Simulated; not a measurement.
# Angle-resolved view of monolayer Nb2CS2, part 3 of 3

Aim: the bands that angle-resolved photoemission would see on monolayer Nb2CS2, and the vacuum level.

DFT, LDA, plane-wave PAW, default files, scalar-relativistic.

So far, work function, upper face (eV): step 3 (relaxation) 6.13; step 4 (bands by layer) 5.84.

## Step 6: Before relaxation

System of this step: Nb2CS2. The cell holds 5 atoms: 2 S, 2 Nb and 1 C. Its edges and angles: a = 3.274 Å, b = 3.274 Å, c = 20.263 Å, α = 90.0°, β = 90.0°, γ = 120.0°. It derives from Nb2CS2. How the cell was made: sheets cut from a layered crystal; 1 sheet. Regions: L1, 1 atom (1 S); L2, 1 atom (1 Nb); L3, 1 atom (1 C); in, 1 atom (1 Nb); rest, 1 atom (1 S). Vacuum lies along c.

The unrelaxed cell shows how much of the result comes from relaxation.

input.yaml reads:

```yaml
crystal:
  lattice:
    - [3.274, 0.0, 0.0]
    - [-1.637, 2.835367172, 0.0]
    - [0.0, 0.0, 20.2627666666]
  atoms:
    - { symbol: S, position: [0.333333333, 0.666666667, 0.629862984] }
    - { symbol: Nb, position: [0.0, 0.0, 0.551107368] }
    - { symbol: C, position: [0.666666667, 0.333333333, 0.5] }
    - { symbol: Nb, position: [0.333333333, 0.666666667, 0.448892632] }
    - { symbol: S, position: [0.0, 0.0, 0.370137016] }
kpoints:
  mp_grid: { grid: [12, 12, 1] }
scf:
  occupations: { method: fermi_dirac, width: 0.02 }
  n_extra_bands: 8
hamiltonian:
  xc: lda
  pseudopotentials: { kind: paw }
output:
  forces: true
  write_potential: true
  volumetric_format: []
  efg: { contact_densities: true }
  dos:
    projected: true
    de: 0.05
    e_range: [-30, 12]
    method: { smearing: { sigma: 0.12, scheme: gaussian } }
  eigenstates:
    kpoints:
      - [0.33333333, 0.33333333, 0.0]
      - [0.31666667, 0.31666667, 0.0]
      - [0.3, 0.3, 0.0]
      - [0.28333333, 0.28333333, 0.0]
      - [0.26666667, 0.26666667, 0.0]
      - [0.25, 0.25, 0.0]
      # [... 40 more points ...]
      - [0.36666667, 0.26666667, 0.0]
      - [0.35, 0.3, 0.0]
    e_range: [-8.0, 6.0]
    unfold:
      supercell_matrix: [[1, 0, 0], [0, 1, 0], [0, 0, 1]]
      layers:
        axis: 3
        edges: [0.172731, 0.447845, 0.474446, 0.525554, 0.552155, 0.827269]
```

The run is started by

```bash
> dft run input.yaml --threads 2 --pin off --max-ram 4096MiB --backend cpu --events-out ev --progress --plain --runs-dir out
```

The job ended after 10 s (2 threads of Arm Neoverse V1, shared host; peak memory 0.52 GiB; 20 s of CPU time).

Numbers from this step:

* free energy: -10871.5280 eV
* energy at zero smearing: -10871.5269 eV
* smearing term TS: 0.002185 eV
* Fermi energy: 1.384 eV
* symmetry operations: 12
* share of occupied states in no projected shell: 0.008 of the occupied states in the window
* DOS at the Fermi level: 1.453 states/eV/cell
* work function, upper face: 6.161 eV
* work function, lower face: 6.161 eV

A(k,E), total over k along the path and E. Zero: Fermi level.

Values in eV⁻¹, 12 rows by 16 columns, each cell a mean:
```
1.2 1.1 1.5 1.5 0.9 1.7 1.6 1.6 1.7 1.4 1.0 0.9 0.7 1.3 1.2 1.2
1.7 1.8 2.1 2.4 3.3 2.8 2.2 2.5 2.7 2.4 2.5 2.2 2.5 1.8 1.8 1.7
0.3 1.0 0.8 0.9 0.9 0.6 1.0 0.8 0.6 0.9 1.1 1.6 1.7 1.8 1.2 0.2
2.4 0.9 0.3 0.1 0.3 1.4 1.5 1.6 1.5 1.1 0.9 0.3 0.1 0.1 0.8 2.3
0.3 1.2 1.7 1.9 1.8 1.5 1.5 1.4 0.7 0.2 0.1 0.1 0.1 0.3 0.9 0.5
0.1 0.1 0.3 1.2 1.7 2.4 3.0 2.8 2.5 2.8 2.2 1.7 1.3 0.9 0.2 0.1
0.5 1.6 2.3 2.4 2.6 2.6 1.9 2.2 2.6 2.0 2.0 2.1 2.5 2.6 1.9 0.6
4.2 3.0 1.6 0.8 1.4 0.8 0.9 0.8 1.2 1.1 0.8 1.6 1.6 1.7 2.4 4.2
1.5 2.2 2.6 2.1 0.5 0.1 0.1 0.1 0.2 1.3 3.1 2.5 2.1 2.3 2.4 1.6
2.4 1.9 2.1 2.1 2.0 1.8 1.9 1.8 1.8 1.9 0.9 0.8 1.2 1.0 1.2 2.3
0.1 0.1 0.1 0.1 0.7 1.0 1.0 1.0 1.0 0.6 0.7 0.9 0.9 0.9 0.7 0.1
0.0 0.0 0.0 0.0 0.0 0.1 0.1 0.1 0.0 0.0 0.0 0.1 0.1 0.1 0.0 0.0
```
Columns: k along the path (Å⁻¹) from 0 to 3.03; rows upwards: E (eV) from -7.7 to 4.22.

Peaks of A(k,E) at the labelled points: for each region the eleven nearest the zero at most, each over 6 % of that point's highest, and the highest may be left out; weight and spread sum the levels within three half widths or 0.3 eV, so near peaks share levels. Peaks of the spectral function, the first 40 of 82 rows:

| point | weight on | E (eV) | A (1/eV) | weight near the peak | rms spread of levels (eV) |
| --- | --- | --- | --- | --- | --- |
| K | total | -5.06 | 8.51 | 3 | 0.125 |
| K | total | -4.78 | 6.304 | 4 | 0.162 |
| K | total | -3.14 | 12.99 | 5 | 0.095 |
| K | total | -2.94 | 9.713 | 5 | 0.095 |
| K | total | 0.58 | 8.472 | 3 | 0.092 |
| K | total | 0.78 | 5.166 | 3 | 0.092 |
| K | total | 3.16 | 7.965 | 2 | 0 |
| K | total | 3.86 | 4.073 | 1 | 0 |
| K | top | -5.06 | 1.716 | 0.804 | 0.132 |
| K | top | -4.78 | 2.498 | 1.199 | 0.151 |
| K | top | -3.12 | 4.234 | 1.782 | 0.096 |
| K | top | -2.94 | 3.862 | 1.782 | 0.096 |
| K | top | 0.58 | 2.041 | 0.77 | 0.095 |
| K | top | 0.78 | 1.46 | 0.77 | 0.095 |
| K | top | 3.16 | 2.145 | 0.538 | 0 |
| K | top | 3.86 | 1.414 | 0.35 | 0 |
| K | middle | -5.06 | 3.748 | 0.986 | 0.059 |
| K | middle | -3.14 | 2.282 | 0.684 | 0.076 |
| K | middle | 0.58 | 2.106 | 0.69 | 0.086 |
| K | middle | 0.76 | 1.036 | 0.69 | 0.086 |
| K | middle | 3.16 | 1.059 | 0.266 | 0 |
| K | middle | 3.86 | 0.486 | 0.119 | 0 |
| Γ | total | -6.58 | 3.996 | 1 | 0 |
| Γ | total | -5.38 | 7.871 | 2 | 0 |
| Γ | total | -2.98 | 4.064 | 1 | 0 |
| Γ | total | -1.84 | 8.315 | 3 | 0.136 |
| Γ | total | -1.56 | 4.996 | 3 | 0.136 |
| Γ | total | -1.22 | 8.33 | 2 | 0 |
| Γ | total | 0.2 | 8.063 | 2 | 0 |
| Γ | total | 0.78 | 4.158 | 1 | 0 |
| Γ | total | 2.3 | 9.15 | 3 | 0.061 |
| Γ | total | 3.44 | 8.035 | 2 | 0 |
| Γ | top | -6.58 | 0.948 | 0.238 | 0 |
| Γ | top | -5.38 | 1.089 | 0.275 | 0 |
| Γ | top | -2.98 | 1.809 | 0.448 | 0 |
| Γ | top | -1.84 | 3.055 | 1.134 | 0.138 |
| Γ | top | -1.56 | 1.912 | 1.134 | 0.138 |
| Γ | top | -1.22 | 2.174 | 0.51 | 0 |
| Γ | top | 0.2 | 3.407 | 0.85 | 0 |
| Γ | top | 0.78 | 1.159 | 0.273 | 0 |

This run's widths, added to any smearing of the DOS itself: Gaussian 0.6 eV, Lorentzian 0.05 eV plus 0.03 an eV of depth. Table of intensity by binding energy, zero at the Fermi level; values in % of the maximum within 13 eV:

| binding energy (eV) | 40.8 eV | 250 eV | 1486.7 eV | 8047.8 eV |
| --- | --- | --- | --- | --- |
| -1.0 | 0.769 | 0.766 | 0.682 | 0.238 |
| -0.5 | 2.27 | 2.14 | 1.89 | 0.536 |
| 0.0 | 16.4 | 15.0 | 13.3 | 3.29 |
| 0.5 | 34.5 | 33.3 | 28.7 | 7.07 |
| 1.0 | 40.1 | 45.8 | 36.3 | 9.39 |
| 1.5 | 55.0 | 68.7 | 54.3 | 15.5 |
| 2.0 | 78.8 | 96.2 | 78.0 | 22.7 |
| 2.5 | 81.0 | 93.8 | 76.8 | 21.4 |
| 3.0 | 67.2 | 69.2 | 57.7 | 16.0 |
| 3.5 | 74.9 | 62.9 | 55.0 | 15.2 |
| 4.0 | 89.5 | 72.8 | 64.0 | 17.4 |
| 4.5 | 99.8 | 76.3 | 67.8 | 19.0 |
| 5.0 | 90.4 | 62.2 | 57.4 | 17.4 |
| 5.5 | 68.8 | 43.6 | 42.9 | 16.1 |
| 6.0 | 44.4 | 28.3 | 28.8 | 12.1 |
| 6.5 | 20.9 | 13.9 | 14.2 | 5.98 |
| 7.0 | 5.79 | 4.09 | 4.20 | 1.91 |
| 7.5 | 2.27 | 1.80 | 1.94 | 1.06 |
| 8.0 | 1.63 | 1.44 | 1.64 | 1.03 |
| 8.5 | 1.51 | 1.46 | 1.74 | 1.21 |
| 9.0 | 1.72 | 1.77 | 2.17 | 1.61 |
| 9.5 | 2.57 | 2.74 | 3.33 | 2.50 |
| 10.0 | 6.64 | 6.98 | 7.99 | 5.70 |
| 10.5 | 26.5 | 26.8 | 28.9 | 19.1 |
| 11.0 | 37.6 | 38.2 | 41.9 | 28.4 |
| 11.5 | 21.0 | 27.6 | 40.7 | 36.5 |
| 12.0 | 32.7 | 52.4 | 89.7 | 88.5 |
| 12.5 | 29.7 | 50.1 | 87.6 | 89.4 |
| 13.0 | 13.8 | 25.7 | 46.2 | 50.2 |
| 13.5 | 5.56 | 10.7 | 19.4 | 21.8 |
| 14.0 | 2.27 | 4.07 | 7.18 | 7.93 |
| 14.5 | 1.17 | 1.91 | 3.22 | 3.37 |
| 15.0 | 0.772 | 1.18 | 1.95 | 1.97 |

Maxima picked by a test of local sharpness, so broad peaks and shoulders can be missing; peaks within 0.45 eV of a curve's cut are left out. Valence peaks, by row:

| photon energy (eV) | binding energy (eV) | height (% of the maximum within 13 eV) | main shell | its share (%) |
| --- | --- | --- | --- | --- |
| 40.8 | 12.2 | 35.48 | S 3s | 47.01 |
| 40.8 | 10.85 | 40.08 | Nb 4d | 46.52 |
| 40.8 | 4.55 | 100 | Nb 4d | 62.68 |
| 40.8 | 2.3 | 84.5 | Nb 4d | 70.1 |
| 250 | 12.2 | 57.88 | S 3s | 75.67 |
| 250 | 10.85 | 40.27 | C 2s | 48.52 |
| 250 | 4.35 | 77.62 | Nb 4d | 53.55 |
| 250 | 2.2 | 100 | S 3p | 56.59 |
| 1487 | 12.25 | 100 | S 3s | 84.42 |
| 1487 | 10.9 | 43.36 | S 3s | 33.77 |
| 1487 | 4.35 | 68.54 | Nb 4d | 68.46 |
| 1487 | 2.25 | 81.77 | Nb 4d | 54.17 |
| 8048 | 12.25 | 100 | S 3s | 92.57 |
| 8048 | 10.9 | 28.71 | S 3s | 55.92 |
| 8048 | 4.45 | 19.09 | Nb 4d | 50.75 |
| 8048 | 2.15 | 23.26 | Nb 4d | 38.27 |

From the Fermi level. The planar mean, electrostatic potential by z:

| z (Å) | planar mean, electrostatic potential (eV) |
| --- | --- |
| 0.0 | 6.16 |
| 0.5 | 6.16 |
| 1.0 | 6.16 |
| 1.5 | 6.16 |
| 2.0 | 6.16 |
| 2.5 | 6.16 |
| 3.0 | 6.16 |
| 3.5 | 6.16 |
| 4.0 | 6.16 |
| 4.5 | 6.16 |
| 5.0 | 6.14 |
| 5.5 | 6.08 |
| 6.0 | 5.73 |
| 6.5 | 4.04 |
| 7.0 | -2.78 |
| 7.5 | -6.95 |
| 8.0 | -6.16 |
| 8.5 | -9.28 |
| 9.0 | -18.0 |
| 9.5 | -15.0 |
| 10.0 | -11.9 |
| 10.5 | -12.6 |
| 11.0 | -17.7 |
| 11.5 | -14.7 |
| 12.0 | -5.92 |
| 12.5 | -7.09 |
| 13.0 | -5.84 |
| 13.5 | 1.25 |
| 14.0 | 5.16 |
| 14.5 | 5.96 |
| 15.0 | 6.12 |
| 15.5 | 6.15 |
| 16.0 | 6.16 |
| 16.5 | 6.16 |
| 17.0 | 6.16 |
| 17.5 | 6.16 |
| 18.0 | 6.16 |
| 18.5 | 6.16 |
| 19.0 | 6.16 |
| 19.5 | 6.16 |
| 20.0 | 6.16 |

Spectra as before, but with a recipe of its own (widths, and in some runs the light), which changes peak heights and what is resolved: Gaussian 0.6 eV, Lorentzian 0.05 eV plus 0.03 times the binding energy, unpolarised light, analyser at 54.7°, emission 0° from the normal, Fermi edge at 300 K; some photon energies differ too.

Levels are drawn here with a half width of 0.08 eV, so heights of A(k,E) don't compare between steps with other widths.

Side by side:

| quantity | this run | base run | difference |
| --- | --- | --- | --- |
| work function, upper face (eV) | 6.1607 | 5.8367 | 0.324 |
| work function, lower face (eV) | 6.1607 | 5.8367 | 0.324 |
| DOS at the Fermi level (states/eV/cell) | 1.4529 | 2.2993 | -0.846 |

The two runs differ clearly in the work function, upper face: 6.16 eV against 5.84 eV.

## Step 7: Results

| Quantity | Value |
| --- | --- |
| work function | 5.84 eV |

What this shows: The Fermi level of monolayer Nb2CS2 lies 5.84 eV below the vacuum. At 1486.7 eV the valence spectrum has its highest listed peaks within 13 eV at 0.6 eV (Nb 4d), 2.3 eV (Nb 4d), 4.5 eV (Nb 4d), 10.9 eV (mixed, Nb 4d leading) and 12.4 eV (S 3s). The shell named is the one with most of the intensity, cross sections included, not always the one with most states there. In the main run, from 1486.7 eV towards hard X-rays the S 3s share grows by 23 points, as its cross section falls more slowly with photon energy than those of the shells it gains on. With the starting positions, the work function moves from 5.84 to 6.16 eV. The run has no spin polarisation and ends without a clear gap; magnetic or distorted states weren't searched for. The in-plane lattice is the parent's, not this functional's own. Small or evenly spaced maxima in the DOS and spectra can be ripples of the k-mesh.

[Logs are printed without paths, hosts, clocks, repeated set-up lines and the standing remarks that a program may print on its own settings, such as how far it seeks lower states.]

[Hosts, paths, dates, database ids (printed as entryN), source tags and the programs' standing remarks are cut or masked in the printed files.]

[Maps of the electrostatic potential energy from the program leave out the sawtooth potential of an applied field or a dipole correction, so their vacuum need not be flat; work functions include it.]
